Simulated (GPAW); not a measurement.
**Cost against accuracy in the optics of ZnSe (Stilleite)**

Settings are changed, step by step, from a base run on ZnSe (Stilleite).

Program: GPAW 26.7.0. Level of theory: DFT, PBE, plane-wave PAW (GPAW data sets), scalar-relativistic, RPA, optical limit. Results are calculated unless marked as measured.

Report form: the programs' logs are mostly left out.

## 1. The starting structure

The structure is cubic, space group F-43m (No. 216). Conventional cell: a = 5.668 Å, b = 5.668 Å, c = 5.668 Å, α = 90.00°, β = 90.00°, γ = 90.00°. Se has 4 Zn at 2.45 Å nearest. Zn has 4 Se at 2.45 Å nearest. Farther neighbours and most contacts between anions are not listed.

## 2. Ground state

The self-consistent density comes first; it also tells whether there is a gap, which decides the occupations and the need for a Drude term.

This step: DFT, PBE, plane-wave PAW (GPAW data sets), scalar-relativistic, ground state (GPAW 26.7.0).

File gs.py:

```python
from ase import Atoms
from ase.dft.bandgap import bandgap
from gpaw import GPAW, PW, FermiDirac

atoms = Atoms(['Se', 'Zn'],
              cell=[[0.000000000000, 2.833800000000, 2.833800000000],
                    [2.833800000000, 0.000000000000, 2.833800000000],
                    [2.833800000000, 2.833800000000, 0.000000000000]],
              scaled_positions=[[0.750000000000, 0.750000000000, 0.750000000000],
                                [0.000000000000, 0.000000000000, 0.000000000000]],
              pbc=[True, True, True])
atoms.calc = GPAW(mode=PW(500), xc='PBE', kpts={'size': (7, 7, 7), 'gamma': True},
                  occupations=FermiDirac(0.05), maxiter=150, txt='gs.txt')
print('energy (eV)', atoms.get_potential_energy())
print('Fermi level (eV)', atoms.calc.get_fermi_level())
print('valence electrons', atoms.calc.get_number_of_electrons())
print('gap (eV)', bandgap(atoms.calc, output=None)[0])
print('direct gap (eV)', bandgap(atoms.calc, direct=True, output=None)[0])
atoms.calc.write('gs.gpw')
```

Launch:

```bash
$ OMP_NUM_THREADS=1 python gs.py
```

Run time: 7.9 s. Hardware: 1 thread of Arm Neoverse V1, shared host; peak memory 0.14 GiB.

This step gave:

```
energy                 : -6.095 eV
Fermi energy           : 4.552 eV
gap on the k-mesh      : 1.298 eV
direct gap on the mesh : 1.298 eV
electrons              : 18
```

There is a gap, 1.30 eV on this mesh (points off the mesh can give less), so no carriers' term is needed.

## 3. Bands for the response

The response needs many more empty bands than the density does.

This step: DFT, PBE, plane-wave PAW (GPAW data sets), scalar-relativistic, bands at fixed density (GPAW 26.7.0).

File nscf.py:

```python
from ase.dft.bandgap import bandgap
from gpaw import GPAW, FermiDirac

calc = GPAW('gs.gpw').fixed_density(kpts={'size': (11, 11, 11), 'gamma': True}, nbands=38, convergence={'bands': 32},
                                    occupations=FermiDirac(0.001), txt='nscf.txt')
print('gap (eV)', bandgap(calc, output=None)[0])
print('direct gap (eV)', bandgap(calc, direct=True, output=None)[0])
print('top band over the Fermi level (eV)', min(calc.get_eigenvalues(kpt=k)[31] for k in range(len(calc.get_ibz_k_points()))) - calc.get_fermi_level())
calc.write('full.gpw', mode='all')
```

Launch:

```bash
$ OMP_NUM_THREADS=1 python nscf.py
```

Run time: 96 s. Hardware: 1 thread; peak memory 0.19 GiB.

## 4. Dielectric function, RPA

Local fields let the induced charge screen the field inside the cell, which as a rule lowers ε, most along directions where the density is uneven.

This step: DFT, PBE, plane-wave PAW (GPAW data sets), scalar-relativistic, RPA, optical limit (GPAW 26.7.0).

File df.py:

```python
from gpaw.response.df import DielectricFunction

df = DielectricFunction('full.gpw', frequencies={'type': 'nonlinear', 'domega0': 0.03, 'omega2': 8},
                        ecut=50,
                        eta=0.15,
                        nbands=32,
                        txt='df.txt')
for direction in ['x']:
    df.get_dielectric_function(xc='RPA', direction=direction, filename=f'df_{direction}.csv')
```

Launch:

```bash
$ OMP_NUM_THREADS=1 python df.py
```

It took 8.8 s on 1 thread; peak memory 0.23 GiB.

Numbers from this step:

| Item | Value |
| --- | --- |
| electronic dielectric constant ε∞, mean over x, y and z (by symmetry where fewer were run) | 6.984 |

The Im ε, E ∥ x has structure finer than the step of the table below, so its rows give means over 0.5 eV, whole bins alone (the curve runs from 0 to 14.0 eV). Peaks (eV: height): 3.38: 7.03, 4.02: 7.99, 5.37: 11.0, 7.55: 6.22.

Sum at mesh points, not converged in k; values under the direct gap are tails of Lorentzian lines. Im ε, E ∥ x against photon energy; means over each step:

photon energy (eV), Im ε, E ∥ x and a bar:
```
      0.5        0.1 
      1.0        0.5 #
      1.5        0.9 ##
      2.0        1.7 #####
      2.5        1.9 #####
      3.0        3.2 #########
      3.5        5.6 ################
      4.0        6.9 ####################
      4.5        5.6 ################
      5.0        7.5 ######################
      5.5       10.3 ##############################
      6.0        9.2 ###########################
      6.5        4.8 ##############
      7.0        5.4 ################
      7.5        5.8 #################
      8.0        4.4 #############
      8.5        3.7 ##########
      9.0        2.9 ########
      9.5        2.4 #######
     10.0        2.0 ######
     10.5        2.0 ######
     11.0        1.5 ####
     11.5        1.4 ####
     12.0        1.4 ####
     12.5        1.1 ###
     13.0        1.0 ###
     13.5        0.8 ##
```

## 5. Scissors of 0.4 eV

The gap is opened by hand; the transitions move up and the static response falls.

df.py, as its differences from that of step 4:

```diff
@@ -6,2 +6,3 @@
                         nbands=32,
+                        eshift=0.4,
                         txt='df.txt')
```

Launch:

```bash
$ OMP_NUM_THREADS=1 python df.py
```

It took 8.6 s on 1 thread; peak memory 0.23 GiB.

Read-outs, printed or worked out from the files:

| Property | Result |
| --- | --- |
| electronic dielectric constant ε∞, mean over x, y and z (by symmetry where fewer were run) | 6.495 |
| main peak of Im epsilon, first axis | 5.773 eV |

The Im ε has structure finer than the step of the table below, so its rows give means over 0.5 eV, whole bins alone (the curve runs from 0 to 14.0 eV). Peaks (eV: height): base run 3.38: 7.03, 4.02: 7.99, 5.37: 11.0, 7.55: 6.22; scissors of 0.4 eV 3.76: 6.95, 4.42: 7.99, 5.77: 11.0, 7.97: 6.26.

The runs together. The Im ε by photon energy; means over each step:

| photon energy (eV) | base run | scissors of 0.4 eV |
| --- | --- | --- |
| 0.5 | 0.0852 | 0.0484 |
| 1.0 | 0.459 | 0.134 |
| 1.5 | 0.851 | 0.690 |
| 2.0 | 1.68 | 0.785 |
| 2.5 | 1.92 | 1.82 |
| 3.0 | 3.16 | 2.14 |
| 3.5 | 5.57 | 3.87 |
| 4.0 | 6.86 | 5.53 |
| 4.5 | 5.61 | 6.82 |
| 5.0 | 7.51 | 5.89 |
| 5.5 | 10.3 | 8.18 |
| 6.0 | 9.15 | 10.3 |
| 6.5 | 4.81 | 8.34 |
| 7.0 | 5.39 | 4.52 |
| 7.5 | 5.76 | 5.63 |
| 8.0 | 4.36 | 5.67 |
| 8.5 | 3.67 | 4.19 |
| 9.0 | 2.85 | 3.52 |
| 9.5 | 2.36 | 2.68 |
| 10.0 | 2.04 | 2.32 |
| 10.5 | 1.98 | 2.08 |
| 11.0 | 1.54 | 1.90 |
| 11.5 | 1.36 | 1.49 |
| 12.0 | 1.43 | 1.39 |
| 12.5 | 1.10 | 1.39 |
| 13.0 | 0.961 | 1.06 |
| 13.5 | 0.825 | 0.949 |

ε∞ goes from 6.98 to 6.50, at about the same cost with the bands' step included (this step alone took 8.6 s, against 8.8 s).

## 6. Scissors of 0.8 eV

A scissors shift moves all empty bands up rigidly, as a cheap stand-in for the quasiparticle correction.

df.py, as its differences from that of step 5:

```diff
@@ -6,3 +6,3 @@
                         nbands=32,
-                        eshift=0.4,
+                        eshift=0.8,
                         txt='df.txt')
```

Launch:

```bash
$ OMP_NUM_THREADS=1 python df.py
```

Wall time 8.9 s (1 thread); peak memory 0.23 GiB.

Numbers from this step:

| Item | Value |
| --- | --- |
| electronic dielectric constant ε∞, mean over x, y and z (by symmetry where fewer were run) | 6.097 |
| main peak of Im epsilon, first axis | 6.176 eV |

The Im ε has structure finer than the step of the table below, so its rows give means over 0.5 eV, whole bins alone (the curve runs from 0 to 14.0 eV). Peaks (eV: height): base run 3.38: 7.03, 4.02: 7.99, 5.37: 11.0, 7.55: 6.22; scissors of 0.8 eV 4.20: 6.99, 4.84: 7.95, 6.18: 11.0, 8.39: 6.23.

The runs together. Im ε against photon energy; means over each step:

| photon energy (eV) | base run | scissors of 0.8 eV |
| --- | --- | --- |
| 0.5 | 0.0852 | 0.0326 |
| 1.0 | 0.459 | 0.0768 |
| 1.5 | 0.851 | 0.181 |
| 2.0 | 1.68 | 0.853 |
| 2.5 | 1.92 | 0.857 |
| 3.0 | 3.16 | 1.88 |
| 3.5 | 5.57 | 2.38 |
| 4.0 | 6.86 | 4.67 |
| 4.5 | 5.61 | 5.59 |
| 5.0 | 7.51 | 6.49 |
| 5.5 | 10.3 | 6.30 |
| 6.0 | 9.15 | 8.88 |
| 6.5 | 4.81 | 10.2 |
| 7.0 | 5.39 | 7.36 |
| 7.5 | 5.76 | 4.56 |
| 8.0 | 4.36 | 5.76 |
| 8.5 | 3.67 | 5.49 |
| 9.0 | 2.85 | 4.08 |
| 9.5 | 2.36 | 3.36 |
| 10.0 | 2.04 | 2.55 |
| 10.5 | 1.98 | 2.24 |
| 11.0 | 1.54 | 2.12 |
| 11.5 | 1.36 | 1.80 |
| 12.0 | 1.43 | 1.46 |
| 12.5 | 1.10 | 1.43 |
| 13.0 | 0.961 | 1.32 |
| 13.5 | 0.825 | 1.03 |

ε∞ goes from 6.98 to 6.10, at about the same cost with the bands' step included (this step alone took 8.9 s, against 8.8 s).

## 7. Scissors of 1.2 eV

df.py, as its differences from that of step 6:

```diff
@@ -6,3 +6,3 @@
                         nbands=32,
-                        eshift=0.8,
+                        eshift=1.2,
                         txt='df.txt')
```

Launch:

```bash
$ OMP_NUM_THREADS=1 python df.py
```

The job ended after 8.7 s (1 thread; peak memory 0.23 GiB).

Read-outs, printed or worked out from the files:

* electronic dielectric constant ε∞, mean over x, y and z (by symmetry where fewer were run): 5.765
* main peak of Im epsilon, first axis: 6.573 eV

The Im ε has structure finer than the step of the table below, so its rows give means over 0.5 eV, whole bins alone (the curve runs from 0 to 14.0 eV). Peaks (eV: height): base run 3.38: 7.03, 4.02: 7.99, 5.37: 11.0, 7.55: 6.22; scissors of 1.2 eV 4.56: 6.95, 5.22: 8.01, 6.55: 10.9, 8.77: 6.28.

The runs together. The Im ε by photon energy; means over each step:

| photon energy (eV) | base run | scissors of 1.2 eV |
| --- | --- | --- |
| 0.5 | 0.0852 | 0.0239 |
| 1.0 | 0.459 | 0.0530 |
| 1.5 | 0.851 | 0.0993 |
| 2.0 | 1.68 | 0.241 |
| 2.5 | 1.92 | 0.931 |
| 3.0 | 3.16 | 1.14 |
| 3.5 | 5.57 | 1.85 |
| 4.0 | 6.86 | 2.59 |
| 4.5 | 5.61 | 5.20 |
| 5.0 | 7.51 | 6.05 |
| 5.5 | 10.3 | 6.01 |
| 6.0 | 9.15 | 6.70 |
| 6.5 | 4.81 | 9.44 |
| 7.0 | 5.39 | 10.1 |
| 7.5 | 5.76 | 6.31 |
| 8.0 | 4.36 | 4.80 |
| 8.5 | 3.67 | 5.83 |
| 9.0 | 2.85 | 5.18 |
| 9.5 | 2.36 | 3.96 |
| 10.0 | 2.04 | 3.22 |
| 10.5 | 1.98 | 2.48 |
| 11.0 | 1.54 | 2.15 |
| 11.5 | 1.36 | 2.11 |
| 12.0 | 1.43 | 1.73 |
| 12.5 | 1.10 | 1.43 |
| 13.0 | 0.961 | 1.47 |
| 13.5 | 0.825 | 1.24 |

ε∞ goes from 6.98 to 5.76, at about the same cost with the bands' step included (this step alone took 8.7 s, against 8.8 s).

## 8. Scissors of 1.6 eV

df.py, as its differences from that of step 7:

```diff
@@ -6,3 +6,3 @@
                         nbands=32,
-                        eshift=1.2,
+                        eshift=1.6,
                         txt='df.txt')
```

Launch:

```bash
$ OMP_NUM_THREADS=1 python df.py
```

The job ended after 8.6 s (1 thread; peak memory 0.23 GiB).

Numbers from this step:

| Item | Value |
| --- | --- |
| electronic dielectric constant ε∞, mean over x, y and z (by symmetry where fewer were run) | 5.480 |
| main peak of Im epsilon, first axis | 6.978 eV |

The Im ε has structure finer than the step of the table below, so its rows give means over 0.25 eV, whole bins alone (the curve runs from 0 to 14.0 eV). Peaks (eV: height): base run 3.385: 7.03, 4.024: 7.99, 5.367: 11.0, 7.554: 6.22; scissors of 1.6 eV 4.981: 7.03, 5.615: 8.01, 6.985: 11.0, 9.153: 6.27.

The runs together. The Im ε by photon energy; means over each step:

| photon energy (eV) | base run | scissors of 1.6 eV |
| --- | --- | --- |
| 0.25 | 0.0365 | 0.00899 |
| 0.50 | 0.0818 | 0.0183 |
| 0.75 | 0.158 | 0.0282 |
| 1.00 | 0.375 | 0.0393 |
| 1.25 | 1.07 | 0.0521 |
| 1.50 | 0.759 | 0.0678 |
| 1.75 | 0.778 | 0.0883 |
| 2.00 | 1.99 | 0.118 |
| 2.25 | 1.67 | 0.169 |
| 2.50 | 1.90 | 0.293 |
| 2.75 | 2.48 | 0.811 |
| 3.00 | 2.97 | 1.04 |
| 3.25 | 5.16 | 0.680 |
| 3.50 | 5.63 | 1.45 |
| 3.75 | 5.38 | 2.04 |
| 4.00 | 7.54 | 1.69 |
| 4.25 | 5.96 | 2.30 |
| 4.50 | 5.43 | 2.79 |
| 4.75 | 6.53 | 3.88 |
| 5.00 | 7.38 | 6.32 |
| 5.25 | 9.30 | 4.87 |
| 5.50 | 10.3 | 6.96 |
| 5.75 | 10.2 | 6.86 |
| 6.00 | 9.64 | 5.42 |
| 6.25 | 6.54 | 5.99 |
| 6.50 | 4.60 | 7.23 |
| 6.75 | 4.36 | 8.14 |
| 7.00 | 5.63 | 10.5 |
| 7.25 | 5.69 | 10.4 |
| 7.50 | 5.93 | 10.0 |
| 7.75 | 5.30 | 8.04 |
| 8.00 | 4.31 | 5.12 |
| 8.25 | 3.98 | 4.39 |
| 8.50 | 3.65 | 5.09 |
| 8.75 | 3.27 | 5.92 |
| 9.00 | 2.87 | 5.75 |
| 9.25 | 2.38 | 5.86 |
| 9.50 | 2.44 | 4.71 |
| 9.75 | 2.13 | 4.03 |
| 10.00 | 2.00 | 3.98 |
| 10.25 | 2.16 | 3.41 |
| 10.50 | 1.94 | 3.13 |
| 10.75 | 1.77 | 2.58 |
| 11.00 | 1.52 | 2.44 |
| 11.25 | 1.42 | 2.34 |
| 11.50 | 1.33 | 2.02 |
| 11.75 | 1.44 | 2.16 |
| 12.00 | 1.47 | 2.09 |
| 12.25 | 1.25 | 1.90 |
| 12.50 | 1.09 | 1.62 |
| 12.75 | 1.00 | 1.50 |
| 13.00 | 0.952 | 1.39 |
| 13.25 | 0.926 | 1.40 |
| 13.50 | 0.801 | 1.53 |
| 13.75 | 0.806 | 1.38 |

ε∞ goes from 6.98 to 5.48, at about the same cost with the bands' step included (this step alone took 8.6 s, against 8.8 s).

## 9. Scissors of 2 eV

df.py, as its differences from that of step 8:

```diff
@@ -6,3 +6,3 @@
                         nbands=32,
-                        eshift=1.6,
+                        eshift=2.0,
                         txt='df.txt')
```

Launch:

```bash
$ OMP_NUM_THREADS=1 python df.py
```

It took 8.9 s on 1 thread; peak memory 0.23 GiB.

Numbers from this step:

```
electronic dielectric constant ε∞, mean over x, y and z (by symmetry where fewer were run) : 5.232
main peak of Im epsilon, first axis                                                        : 7.378 eV
```

The Im ε has structure finer than the step of the table below, so its rows give means over 0.25 eV, whole bins alone (the curve runs from 0 to 14.0 eV). Peaks (eV: height): base run 3.385: 7.03, 4.024: 7.99, 5.367: 11.0, 7.554: 6.22; scissors of 2 eV 5.367: 6.97, 6.021: 8.01, 7.381: 11.0, 9.549: 6.27.

The runs together. Im ε against photon energy; means over each step:

| photon energy (eV) | base run | scissors of 2 eV |
| --- | --- | --- |
| 0.25 | 0.0365 | 0.00717 |
| 0.50 | 0.0818 | 0.0145 |
| 0.75 | 0.158 | 0.0223 |
| 1.00 | 0.375 | 0.0307 |
| 1.25 | 1.07 | 0.0401 |
| 1.50 | 0.759 | 0.0510 |
| 1.75 | 0.778 | 0.0642 |
| 2.00 | 1.99 | 0.0809 |
| 2.25 | 1.67 | 0.104 |
| 2.50 | 1.90 | 0.139 |
| 2.75 | 2.48 | 0.208 |
| 3.00 | 2.97 | 0.420 |
| 3.25 | 5.16 | 1.11 |
| 3.50 | 5.63 | 0.797 |
| 3.75 | 5.38 | 0.819 |
| 4.00 | 7.54 | 2.00 |
| 4.25 | 5.96 | 1.70 |
| 4.50 | 5.43 | 1.93 |
| 4.75 | 6.53 | 2.51 |
| 5.00 | 7.38 | 3.00 |
| 5.25 | 9.30 | 5.19 |
| 5.50 | 10.3 | 5.66 |
| 5.75 | 10.2 | 5.43 |
| 6.00 | 9.64 | 7.58 |
| 6.25 | 6.54 | 5.99 |
| 6.50 | 4.60 | 5.47 |
| 6.75 | 4.36 | 6.56 |
| 7.00 | 5.63 | 7.44 |
| 7.25 | 5.69 | 9.34 |
| 7.50 | 5.93 | 10.4 |
| 7.75 | 5.30 | 10.3 |
| 8.00 | 4.31 | 9.68 |
| 8.25 | 3.98 | 6.64 |
| 8.50 | 3.65 | 4.67 |
| 8.75 | 3.27 | 4.42 |
| 9.00 | 2.87 | 5.66 |
| 9.25 | 2.38 | 5.77 |
| 9.50 | 2.44 | 6.00 |
| 9.75 | 2.13 | 5.38 |
| 10.00 | 2.00 | 4.39 |
| 10.25 | 2.16 | 4.05 |
| 10.50 | 1.94 | 3.73 |
| 10.75 | 1.77 | 3.34 |
| 11.00 | 1.52 | 2.93 |
| 11.25 | 1.42 | 2.44 |
| 11.50 | 1.33 | 2.50 |
| 11.75 | 1.44 | 2.18 |
| 12.00 | 1.47 | 2.05 |
| 12.25 | 1.25 | 2.20 |
| 12.50 | 1.09 | 2.00 |
| 12.75 | 1.00 | 1.81 |
| 13.00 | 0.952 | 1.56 |
| 13.25 | 0.926 | 1.46 |
| 13.50 | 0.801 | 1.37 |
| 13.75 | 0.806 | 1.47 |

ε∞ goes from 6.98 to 5.23, at about the same cost with the bands' step included (this step alone took 8.9 s, against 8.8 s).

## 10. The ladder

Times include the step that made the bands; memory is that of the last step alone.

Times are for 1 thread of Arm Neoverse V1, shared host. The runs compared:

| no. | run | electronic dielectric constant ε∞, mean over x, y and z (by symmetry where fewer were run) | time | memory (GiB) |
| --- | --- | --- | --- | --- |
| 1 | dielectric function, RPA | 6.984 | 1.7 min | 0.23 |
| 2 | scissors of 0.4 eV | 6.495 | 1.7 min | 0.23 |
| 3 | scissors of 0.8 eV | 6.097 | 1.7 min | 0.23 |
| 4 | scissors of 1.2 eV | 5.765 | 1.7 min | 0.23 |
| 5 | scissors of 1.6 eV | 5.480 | 1.7 min | 0.23 |
| 6 | scissors of 2 eV | 5.232 | 1.7 min | 0.23 |

## 11. Results

| Item | Value |
| --- | --- |
| electronic dielectric constant ε∞, mean over x, y and z (by symmetry where fewer were run) (RPA) | 6.98 |

ε∞ moves most in “scissors of 2 eV” (-25 %), “scissors of 1.6 eV” (-22 %) and “scissors of 1.2 eV” (-17 %). On the mesh the gap is 1.30 eV and the least direct gap 1.30 eV. Across the runs of step 10 the electronic dielectric constant ε∞, mean over x, y and z (by symmetry where fewer were run) runs from 5.23 (scissors of 2 eV) to 6.98 (dielectric function, RPA). Excitons and phonon-assisted transitions are missing; PBE gaps are as a rule too small, which pulls the onset down and ε∞ up. In this version of GPAW the matrix elements of the optical limit are incomplete, which can lower ε − 1 by up to a tenth where first-row anions or d states rule, and shift it by more in d metals. In the base run the sum runs over mesh points 0.17 Å⁻¹ apart with no interpolation, so peaks are partly noise of the mesh; over so small a direct gap single mesh points weigh heavily, so ε∞, n and their changes from run to run can be far off.

[Machine, clock and banner lines and Python warnings are left out of the logs.]

[Logs are printed without paths, hosts, clocks, repeated set-up lines and the standing remarks that a program may print on its own settings, such as how far it seeks lower states.]

[Hosts, paths, dates, database ids (printed as entryN), source tags and the programs' standing remarks are cut or masked in the printed files.]
